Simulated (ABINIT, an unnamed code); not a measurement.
# Excitons of KF (Carobbiite): kernels and approximations, part 2 of 3

Aim: follow the lowest exciton of KF (Carobbiite) as the mesh is refined.

ABINIT 10.8.3.22 (patched build) and the unnamed code; LDA and many-body steps on it, plane waves. Known limits of the many-body steps: not at the basis limit; coarse k mesh; bindings not settled in the k mesh.

So far. Step 5 (Excitons): The lowest state lies at 8.172 eV, 1.788 eV under the direct gap. Step 6 (Triplet (no exchange term)): The lowest triplet lies at 8.159 eV; without spin-orbit coupling triplets are dark, so no spectrum is read.

**7. Beyond Tamm-Dancoff**

Level of this step: Bethe-Salpeter equation on LDA with a scissors shift, plane waves, norm-conserving pseudopotentials (ABINIT).

The input, run.abi:

```
acell 3*1.0 Angstrom
rprim 
  0.000000000000 2.671850000000 2.671850000000
  2.671850000000 0.000000000000 2.671850000000
  2.671850000000 2.671850000000 0.000000000000
ntypat 2
znucl 19 9
natom 2
typat 1 2
xred 
  0.000000000000 0.000000000000 0.000000000000
  0.500000000000 0.500000000000 0.500000000000
pp_dirpath "pseudos"
pseudos "K.upf, F.upf"
ecut 36
ngkpt 4 4 4
nshiftk 1
shiftk 0 0 0
kptopt 1
chksymbreak 0
istwfk *1
occopt 1
irdwfk 1
optdriver 99
bs_calctype 1
mbpt_sciss 4.138 eV
bs_loband 6
nband 10
bs_exchange_term 1
bs_coulomb_term 11
bs_coupling 1
bs_algorithm 1
bs_freq_mesh 0 14 0.1 eV
zcut 0.15 eV
ecuteps 3.6
ecutwfn 18
inclvkb 2
irdscr 1
indata_prefix "in"
outdata_prefix "out"
tmpdata_prefix "tmp"
```

Run with:

```bash
$ abinit run.abi > log
```

Numbers of over 12 decimals in the logs are rounded to 6 here.

The log of the run:

```text
.Version 10.8.3.22 of ABINIT. v10.8.2 released Aug 2026.

 Symmetries : space group Fm -3 m (#225); Bravais cF (face-center cubic)
[... echo of the input left out ...]
== DATASET  1 ==================================================================
-   mpi_nproc: 1, omp_nthreads: -1 (-1 if OMP is not activated)

--- !DatasetInfo
iteration_state: {dtset: 1, }
dimensions: {natom: 2, nkpt: 8, mband: 10, nsppol: 1, nspinor: 1, nspden: 1, mpw: 960, }
cutoff_energies: {ecut:  18.0, pawecutdg:  -1.0, }
electrons: {nelect:   1.60000000E+01, charge:   0.00000000E+00, occopt:   1.00000000E+00, tsmear:   1.00000000E-02, }

 Exciton: Calculation of dielectric properties by solving the Bethe-Salpeter equation
 in frequency domain and reciprocal space on a transitions basis set.
 Based on a program developed by L. Reining, V. Olevano, F. Sottile,
 S. Albrecht, and G. Onida. Incorporated in ABINIT by M. Giantomassi.

.Using double precision arithmetic ; gwpc =  8

[... cell and pseudopotentials left out ...]
--------------------------------------------------------------------------------

 ==== K-mesh for the wavefunctions ====
 Number of points in the irreducible wedge :     8
[... list of points left out ...]
 Together with 48 symmetry operations and time-reversal symmetry
 yields    64 points in the full Brillouin Zone.

 ==== Q-mesh for the screening function ====
 Number of points in the irreducible wedge :     8
[... list of points left out ...]
 Together with 48 symmetry operations and time-reversal symmetry
 yields    64 points in the full Brillouin Zone.

 vcoul_init : cutoff-mode = AUXILIARY_FUNCTION
 q-points for optical limit:   1
     1)      0.000010    0.000020    0.000030
 setmesh: FFT mesh size selected  =    20x   20x   20
[...]
q = (  0.000000  0.000000  0.927898) [r.l.u.]
 q = (  0.000000  0.803584  0.803584) [r.l.u.]
 q = (  0.803584  0.000000  0.803584) [r.l.u.]
 q = (  0.803584  0.803584  0.000000) [r.l.u.]
 Number of electrons calculated from density =   15.9806; Expected =   16.0000
 average of density, n =  0.062077
 r_s =    1.5667
 omega_plasma =   24.0337 [eV]

. Writing resonant excitonic Hamiltonian on file out_BSR; file size=   0.00 [Gb].
. Writing coupling excitonic Hamiltonian on file out_BSC; file size=   0.00 [Gb].
. Direct diagonalization of the full excitonic Hamiltonian, Matrix size= 768
. Using LAPACK sequential version to solve FHv = ev with H positive definite.
 First excitonic eigenvalue:    8.19 [eV].
 Last  excitonic eigenvalue:   13.94 [eV].

 GW  direct gap       9.96  0.00 [eV]
 EXC direct gap       8.19  0.00 [eV]
 EXC binding energy   1.77  0.00 [eV]

 Excitonic eigenvalues up to the GW energy gap [eV]
385 (  8.19  0.00)
386 (  8.20  0.00)
387 (  8.20  0.00)
[...]
397 (  9.95  0.00)
398 (  9.95  0.00)

 Macroscopic dielectric function:
 omega [eV] <KS_RPA_nlf>  <GW_RPA_nlf>  <BSE>
   0.0000   1.3528   0.0000   1.2383   0.0000   1.3060  -0.0000
   0.1000   1.3529   0.0001   1.2383   0.0000   1.3061   0.0001
   0.2000   1.3530   0.0003   1.2383   0.0001   1.3062   0.0002
[...]
0.8000   1.3560   0.0012   1.2392   0.0004   1.3081   0.0008
   0.9000   1.3569   0.0014   1.2394   0.0004   1.3087   0.0009

 Writing KS-RPA macroscopic dielectric function without local fields to file: out_RPA_NLF_MDF
 Writing GW-RPA macroscopic dielectric function without local fields to file: out_GW_NLF_MDF
 Writing EXC Macroscopic dielectric function to file: out_EXC_MDF

== END DATASET(S) ==============================================================
================================================================================

 -outvars: echo values of variables after computation  --------
           etotal      0.0000000000E+00
            nband          10
             nkpt           8
          spgroup         225
 [... the other variables as echoed above ...]

 Calculation completed.
```

This step gave:

* direct gap of the transition levels: 9.96 eV
* transitions in the window: 384
* lowest state: 8.19 eV
* binding of the lowest state below the direct gap: 1.770 eV
* Coulomb term of one mesh cell: 1.559 eV

The binding is 1.1 times the screened Coulomb term of one mesh cell (1.56 eV), so it is not shown settled.

The lowest state lies at 8.190 eV, 1.770 eV under the direct gap.

**8. RPA with local fields (no direct term)**

Changes to run.abi since step 7:

```diff
@@ -27,8 +27,8 @@
 bs_loband 6
-nband 10
+nband 12
 bs_exchange_term 1
-bs_coulomb_term 11
-bs_coupling 1
-bs_algorithm 1
-bs_freq_mesh 0 14 0.1 eV
+bs_coulomb_term 0
+bs_coupling 0
+bs_algorithm 2
+bs_freq_mesh 0 16 0.1 eV
 zcut 0.15 eV
@@ -38,2 +38,4 @@
 irdscr 1
+bs_haydock_niter 300
+bs_haydock_tol -0.02 0
 indata_prefix "in"
```

Run with:

```bash
$ abinit run.abi > log
```

The log of the run:

```text
.Version 10.8.3.22 of ABINIT. v10.8.2 released Aug 2026.

 Symmetries : space group Fm -3 m (#225); Bravais cF (face-center cubic)
[... echo of the input left out ...]
== DATASET  1 ==================================================================
-   mpi_nproc: 1, omp_nthreads: -1 (-1 if OMP is not activated)

--- !DatasetInfo
iteration_state: {dtset: 1, }
dimensions: {natom: 2, nkpt: 8, mband: 12, nsppol: 1, nspinor: 1, nspden: 1, mpw: 960, }
cutoff_energies: {ecut:  18.0, pawecutdg:  -1.0, }
[...]
0.1000   1.4602   0.0002   1.3180   0.0001   1.3141   0.0001
   0.2000   1.4604   0.0003   1.3181   0.0001   1.3141   0.0001
[...]
0.8000   1.4638   0.0014   1.3191   0.0004   1.3152   0.0004
   0.9000   1.4648   0.0016   1.3194   0.0005   1.3155   0.0005

== END DATASET(S) ==============================================================
================================================================================

 -outvars: echo values of variables after computation  --------
           etotal      0.0000000000E+00
            nband          12
             nkpt           8
          spgroup         225
 [... the other variables as echoed above ...]

 Calculation completed.
```

Numbers from this step:

* direct gap of the transition levels: 9.96 eV
* transitions in the window: 768

**9. Dielectric constant by perturbation theory**

This step: unnamed code; DFT, LDA, linear response to an electric field, plane waves, PAW.

The response to a uniform field gives ε∞, a yardstick for the screening that GW builds on its mesh.

The input, input.yaml:

```yaml
crystal:
  lattice:
    - [0.0, 2.67185, 2.67185]
    - [2.67185, 0.0, 2.67185]
    - [2.67185, 2.67185, 0.0]
  atoms:
    - { symbol: K, position: [0.0, 0.0, 0.0] }
    - { symbol: F, position: [0.5, 0.5, 0.5] }
kpoints:
  mp_grid: { grid: [8, 8, 8] }
hamiltonian:
  xc: lda
scf:
  occupations: { method: fixed }
dielectric: {}
```

Run with:

```bash
$ dft run input.yaml --threads 1 --pin off --max-ram 1382MiB --backend cpu --events-out ev --progress --plain --runs-dir out
```

The log of the run:

```text
Engine: dft, x86_64-unknown-linux-gnu
Pseudopotentials: kind: paw
Pseudopotential: K, paw, valence charge 9, recommended cutoff 420 eV (normal), K.paw
Pseudopotential: F, paw, valence charge 7, recommended cutoff 420 eV (normal), F.paw
Functional definition: SPW92
  exchange = slater_x
  correlation = pw_c
Crystal: 2 atoms, lattice volume = 38.148 Å³
[...]
Born effective charges Z* (e; rows j = field, columns β = displacement):
    site 0:
         1.13599    0.00000   -0.00000
         0.00000    1.13599    0.00000
         0.00000   -0.00000    1.13599
    site 1:
        -1.13599   -0.00000    0.00000
         0.00000   -1.13599   -0.00000
         0.00000    0.00000   -1.13599
  Z* charge neutrality: 1.994e-6 e pre-enforcement
  k-mesh period / interband length: 30.2 Å / 0.88 Å = 34.30 at k = (0.0000, 0.0000, 0.0000), direct gap 5.808 eV — 14 or more, which is no proof of convergence
[key lines of the parts left out:]
SCF converged after 8 iterations
Free energy (F): -2292.733482 eV
Fermi energy:    1.008096 eV
```

The job ended after 4 s (1 thread; peak memory 0.36 GiB).

The field response gives a mean ε∞ of 2.02, which the model screening below takes as its input.

**10. Model screening**

This step: ABINIT 10.8.3.22 (patched build); Bethe-Salpeter equation on LDA with a scissors shift, plane waves, norm-conserving pseudopotentials.

Changes to run.abi since step 8:

```diff
@@ -29,3 +29,3 @@
 bs_exchange_term 1
-bs_coulomb_term 0
+bs_coulomb_term 21
 bs_coupling 0
@@ -37,3 +37,4 @@
 inclvkb 2
-irdscr 1
+mdf_epsinf 2.02
+irdden 1
 bs_haydock_niter 300
```

Run with:

```bash
$ abinit run.abi > log
```

The log of the run:

```text
.Version 10.8.3.22 of ABINIT. v10.8.2 released Aug 2026.

 Symmetries : space group Fm -3 m (#225); Bravais cF (face-center cubic)
[... echo of the input left out ...]
== DATASET  1 ==================================================================
-   mpi_nproc: 1, omp_nthreads: -1 (-1 if OMP is not activated)

--- !DatasetInfo
iteration_state: {dtset: 1, }
dimensions: {natom: 2, nkpt: 8, mband: 12, nsppol: 1, nspinor: 1, nspden: 1, mpw: 960, }
cutoff_energies: {ecut:  18.0, pawecutdg:  -1.0, }
[...]
0.1000   1.4602   0.0002   1.3180   0.0001   1.4067   0.0001
   0.2000   1.4604   0.0003   1.3181   0.0001   1.4068   0.0002
[...]
0.8000   1.4638   0.0014   1.3191   0.0004   1.4092   0.0010
   0.9000   1.4648   0.0016   1.3194   0.0005   1.4099   0.0011

== END DATASET(S) ==============================================================
================================================================================

 -outvars: echo values of variables after computation  --------
           etotal      0.0000000000E+00
            nband          12
             nkpt           8
          spgroup         225
 [... the other variables as echoed above ...]

 Calculation completed.
```

This step gave:

| Item | Value |
| --- | --- |
| direct gap of the transition levels | 9.96 eV |
| transitions in the window | 768 |
| Coulomb term of one mesh cell | 1.500 eV |

**11. Empty states on the mesh, 6×6×6 mesh, 22 bands**

This step: DFT, LDA, plane waves, norm-conserving pseudopotentials.

The input, run.abi:

```
acell 3*1.0 Angstrom
rprim 
  0.000000000000 2.671850000000 2.671850000000
  2.671850000000 0.000000000000 2.671850000000
  2.671850000000 2.671850000000 0.000000000000
ntypat 2
znucl 19 9
natom 2
typat 1 2
xred 
  0.000000000000 0.000000000000 0.000000000000
  0.500000000000 0.500000000000 0.500000000000
pp_dirpath "pseudos"
pseudos "K.upf, F.upf"
ecut 36
ngkpt 6 6 6
nshiftk 1
shiftk 0.11 0.21 0.31
kptopt 3
chksymbreak 0
iscf -2
irdden 1
istwfk *1
nband 22
nbdbuf 4
tolwfr 1e-09
nstep 60
prtvol 0
indata_prefix "in"
outdata_prefix "out"
tmpdata_prefix "tmp"
```

Run with:

```bash
$ abinit run.abi > log
```

The log of the run:

```text
.Version 10.8.3.22 of ABINIT. v10.8.2 released Aug 2026.

 Symmetries : space group Fm -3 m (#225); Bravais cF (face-center cubic)
[... echo of the input left out ...]
== DATASET  1 ==================================================================
-   mpi_nproc: 1, omp_nthreads: -1 (-1 if OMP is not activated)

--- !DatasetInfo
iteration_state: {dtset: 1, }
dimensions: {natom: 2, nkpt: 216, mband: 22, nsppol: 1, nspinor: 1, nspden: 1, mpw: 2695, }
cutoff_energies: {ecut:  36.0, pawecutdg:  -1.0, }
[...]
-0.95401   -0.67963   -0.34534   -0.34531   -0.34518   -0.01220   -0.01147   -0.01130
   0.20483    0.37422    0.37732    0.37772    0.43913    0.43925    0.59342    0.86027
   0.86170    0.86997    0.87459    0.87532    0.87645    0.94536
 prteigrs : prtvol=0 or 1, do not print more k-points.

== END DATASET(S) ==============================================================
================================================================================

 -outvars: echo values of variables after computation  --------
            nband          22
             nkpt         216
          spgroup         225
 [... the other variables as echoed above ...]

 Calculation completed.
```

Numbers from this step:

```yaml
gap: 5.881 eV
k_of_the_valence_top: 0.0183, 0.035, 0.0517
k_of_the_conduction_bottom: 0.0183, 0.035, 0.0517
least_direct_gap: 5.881 eV
k_points_computed: 216
lowest_point_of_the_top_converged_band_above_the_valence_top: 20.08 eV
```

On this mesh the gap is 5.881 eV.

**12. Denser, shifted k mesh (6×6×6)**

This step: Bethe-Salpeter equation on LDA with a scissors shift, plane waves, norm-conserving pseudopotentials.

Changes to run.abi since step 11:

```diff
@@ -20,10 +20,23 @@
 chksymbreak 0
-iscf -2
+istwfk *1
+occopt 1
+irdwfk 1
+optdriver 99
+bs_calctype 1
+mbpt_sciss 4.138 eV
+bs_loband 6
+nband 12
+bs_exchange_term 1
+bs_coulomb_term 21
+bs_coupling 0
+bs_algorithm 2
+bs_freq_mesh 0 16 0.1 eV
+zcut 0.15 eV
+ecuteps 3
+ecutwfn 18
+inclvkb 2
+mdf_epsinf 2.02
 irdden 1
-istwfk *1
-nband 22
-nbdbuf 4
-tolwfr 1e-09
-nstep 60
-prtvol 0
+bs_haydock_niter 300
+bs_haydock_tol -0.02 0
 indata_prefix "in"
```

Run with:

```bash
$ abinit run.abi > log
```

The log of the run:

```text
.Version 10.8.3.22 of ABINIT. v10.8.2 released Aug 2026.

 Symmetries : space group Fm -3 m (#225); Bravais cF (face-center cubic)
[... echo of the input left out ...]
== DATASET  1 ==================================================================
-   mpi_nproc: 1, omp_nthreads: -1 (-1 if OMP is not activated)

--- !DatasetInfo
iteration_state: {dtset: 1, }
dimensions: {natom: 2, nkpt: 216, mband: 12, nsppol: 1, nspinor: 1, nspden: 1, mpw: 949, }
cutoff_energies: {ecut:  18.0, pawecutdg:  -1.0, }
[...]
0.1000   1.4591   0.0002   1.3176   0.0001   1.4256   0.0001
   0.2000   1.4593   0.0003   1.3177   0.0001   1.4258   0.0003
[...]
0.8000   1.4627   0.0014   1.3187   0.0004   1.4285   0.0011
   0.9000   1.4637   0.0016   1.3190   0.0005   1.4292   0.0012

== END DATASET(S) ==============================================================
================================================================================

 -outvars: echo values of variables after computation  --------
           etotal      0.0000000000E+00
            nband          12
             nkpt         216
          spgroup         225
 [... the other variables as echoed above ...]

 Calculation completed.
```

Numbers from this step:

- direct gap of the transition levels: 10.02 eV
- transitions in the window: 2592
- Coulomb term of one mesh cell: 1.000 eV

The ε₂ has structure finer than the step of the table below, so its rows give means over 0.5 eV, whole bins alone (the curve runs from 0 to 15.9 eV). Peaks (eV: height): BSE 8.40: 4.71, 10.50: 2.83; no electron-hole interaction 14.20: 1.78, 15.70: 1.38; Kohn-Sham, no shift 10.10: 1.78, 11.60: 1.38, 13.50: 0.511.

Mean over the three Cartesian directions of q; broadening 0.15 eV; transition window only. Limits: finite bands, cutoff and mesh; exciton not shown settled in the k mesh. Table of ε₂ by photon energy; means over each step:

| photon energy (eV) | BSE | no electron-hole interaction | Kohn-Sham, no shift |
| --- | --- | --- | --- |
| 0.5 | 6.7e-4 | 2.8e-4 | 8.6e-4 |
| 1.0 | 0.00138 | 5.2e-4 | 0.00175 |
| 1.5 | 0.00212 | 8.2e-4 | 0.00271 |
| 2.0 | 0.00294 | 0.00111 | 0.00384 |
| 2.5 | 0.00390 | 0.00143 | 0.00520 |
| 3.0 | 0.00500 | 0.00177 | 0.00683 |
| 3.5 | 0.00640 | 0.00216 | 0.00903 |
| 4.0 | 0.00811 | 0.0026 | 0.0122 |
| 4.5 | 0.0104 | 0.00310 | 0.0171 |
| 5.0 | 0.0137 | 0.00368 | 0.0268 |
| 5.5 | 0.0184 | 0.00438 | 0.0650 |
| 6.0 | 0.0260 | 0.00524 | 0.185 |
| 6.5 | 0.0395 | 0.00634 | 0.460 |
| 7.0 | 0.0684 | 0.00773 | 0.545 |
| 7.5 | 0.157 | 0.00963 | 0.513 |
| 8.0 | 0.858 | 0.0123 | 0.866 |
| 8.5 | 2.72 | 0.0165 | 1.08 |
| 9.0 | 0.664 | 0.0242 | 1.26 |
| 9.5 | 0.590 | 0.0466 | 1.46 |
| 10.0 | 0.958 | 0.157 | 1.70 |
| 10.5 | 2.04 | 0.361 | 1.03 |
| 11.0 | 0.679 | 0.569 | 0.705 |
| 11.5 | 0.762 | 0.476 | 1.23 |
| 12.0 | 0.835 | 0.777 | 0.937 |
| 12.5 | 0.642 | 1.03 | 0.413 |
| 13.0 | 0.420 | 1.19 | 0.340 |
| 13.5 | 0.359 | 1.41 | 0.437 |
| 14.0 | 0.360 | 1.66 | 0.114 |
| 14.5 | 0.382 | 1.30 | 0.0369 |
| 15.0 | 0.232 | 0.676 | 0.0220 |
| 15.5 | 0.184 | 1.08 | 0.0155 |

**13. Empty states on the mesh, 8×8×8 mesh, 22 bands**

This step: DFT, LDA, plane waves, norm-conserving pseudopotentials.

The input, run.abi:

```
acell 3*1.0 Angstrom
rprim 
  0.000000000000 2.671850000000 2.671850000000
  2.671850000000 0.000000000000 2.671850000000
  2.671850000000 2.671850000000 0.000000000000
ntypat 2
znucl 19 9
natom 2
typat 1 2
xred 
  0.000000000000 0.000000000000 0.000000000000
  0.500000000000 0.500000000000 0.500000000000
pp_dirpath "pseudos"
pseudos "K.upf, F.upf"
ecut 36
ngkpt 8 8 8
nshiftk 1
shiftk 0.11 0.21 0.31
kptopt 3
chksymbreak 0
iscf -2
irdden 1
istwfk *1
nband 22
nbdbuf 4
tolwfr 1e-09
nstep 60
prtvol 0
indata_prefix "in"
outdata_prefix "out"
tmpdata_prefix "tmp"
```

Run with:

```bash
$ abinit run.abi > log
```

The log of the run:

```text
.Version 10.8.3.22 of ABINIT. v10.8.2 released Aug 2026.

 Symmetries : space group Fm -3 m (#225); Bravais cF (face-center cubic)
[... echo of the input left out ...]
== DATASET  1 ==================================================================
-   mpi_nproc: 1, omp_nthreads: -1 (-1 if OMP is not activated)

--- !DatasetInfo
iteration_state: {dtset: 1, }
dimensions: {natom: 2, nkpt: 512, mband: 22, nsppol: 1, nspinor: 1, nspden: 1, mpw: 2693, }
cutoff_energies: {ecut:  36.0, pawecutdg:  -1.0, }
[...]
-0.95404   -0.67961   -0.34527   -0.34525   -0.34518   -0.01178   -0.01136   -0.01127
   0.20391    0.37510    0.37686    0.37708    0.43887    0.43894    0.59170    0.86432
   0.86516    0.86999    0.87508    0.87550    0.87619    0.95151
 prteigrs : prtvol=0 or 1, do not print more k-points.

== END DATASET(S) ==============================================================
================================================================================

 -outvars: echo values of variables after computation  --------
            nband          22
             nkpt         512
          spgroup         225
 [... the other variables as echoed above ...]

 Calculation completed.
```

Numbers from this step:

- gap: 5.855 eV
- k of the valence top: 0.0138, 0.0263, 0.0388
- k of the conduction bottom: 0.0138, 0.0263, 0.0388
- least direct gap: 5.855 eV
- k points computed: 512
- lowest point of the top converged band, above the valence top: 19.85 eV

On this mesh the gap is 5.855 eV.

**14. Denser, shifted k mesh (8×8×8)**

This step: Bethe-Salpeter equation on LDA with a scissors shift, plane waves, norm-conserving pseudopotentials.

Changes to run.abi since step 13:

```diff
@@ -20,10 +20,23 @@
 chksymbreak 0
-iscf -2
+istwfk *1
+occopt 1
+irdwfk 1
+optdriver 99
+bs_calctype 1
+mbpt_sciss 4.138 eV
+bs_loband 6
+nband 12
+bs_exchange_term 1
+bs_coulomb_term 21
+bs_coupling 0
+bs_algorithm 2
+bs_freq_mesh 0 16 0.1 eV
+zcut 0.15 eV
+ecuteps 3
+ecutwfn 18
+inclvkb 2
+mdf_epsinf 2.02
 irdden 1
-istwfk *1
-nband 22
-nbdbuf 4
-tolwfr 1e-09
-nstep 60
-prtvol 0
+bs_haydock_niter 300
+bs_haydock_tol -0.02 0
 indata_prefix "in"
```

Run with:

```bash
$ abinit run.abi > log
```

The log of the run:

```text
.Version 10.8.3.22 of ABINIT. v10.8.2 released Aug 2026.

 Symmetries : space group Fm -3 m (#225); Bravais cF (face-center cubic)
[... echo of the input left out ...]
== DATASET  1 ==================================================================
-   mpi_nproc: 1, omp_nthreads: -1 (-1 if OMP is not activated)

--- !DatasetInfo
iteration_state: {dtset: 1, }
dimensions: {natom: 2, nkpt: 512, mband: 12, nsppol: 1, nspinor: 1, nspden: 1, mpw: 953, }
cutoff_energies: {ecut:  18.0, pawecutdg:  -1.0, }
[...]
0.1000   1.4600   0.0002   1.3183   0.0001   1.4263   0.0001
   0.2000   1.4602   0.0003   1.3184   0.0001   1.4265   0.0003
[...]
0.8000   1.4636   0.0014   1.3194   0.0004   1.4292   0.0011
   0.9000   1.4646   0.0016   1.3197   0.0005   1.4299   0.0012

== END DATASET(S) ==============================================================
================================================================================

 -outvars: echo values of variables after computation  --------
           etotal      0.0000000000E+00
            nband          12
             nkpt         512
          spgroup         225
 [... the other variables as echoed above ...]

 Calculation completed.
```

Numbers from this step:

| Item | Value |
| --- | --- |
| direct gap of the transition levels | 9.994 eV |
| transitions in the window | 6144 |
| Coulomb term of one mesh cell | 0.7500 eV |

(Continued in part 3 of 3.)

[Paths, hosts, dates, memory and timing lines, banners, echoed tables and standing remarks are left out of the program output.]

[Logs are printed without paths, hosts, clocks, repeated set-up lines and the standing remarks that a program may print on its own settings, such as how far it seeks lower states.]

[Runs of the session that timed out or met a known fault of the program may be left out.]

[Hosts, paths, dates, database ids (printed as entryN), source tags and the programs' standing remarks are cut or masked in the printed files.]

[G0W0 gaps are taken among the corrected bands and points alone; a level outside them can change the order at an edge.]

[Where the unnamed code stands beside ABINIT at settings called matched, ABINIT's density can come from a denser mesh and the files from another edition; pairs whose starting gaps differed by over 0.03 eV were left out, so agreement reads better than it is.]
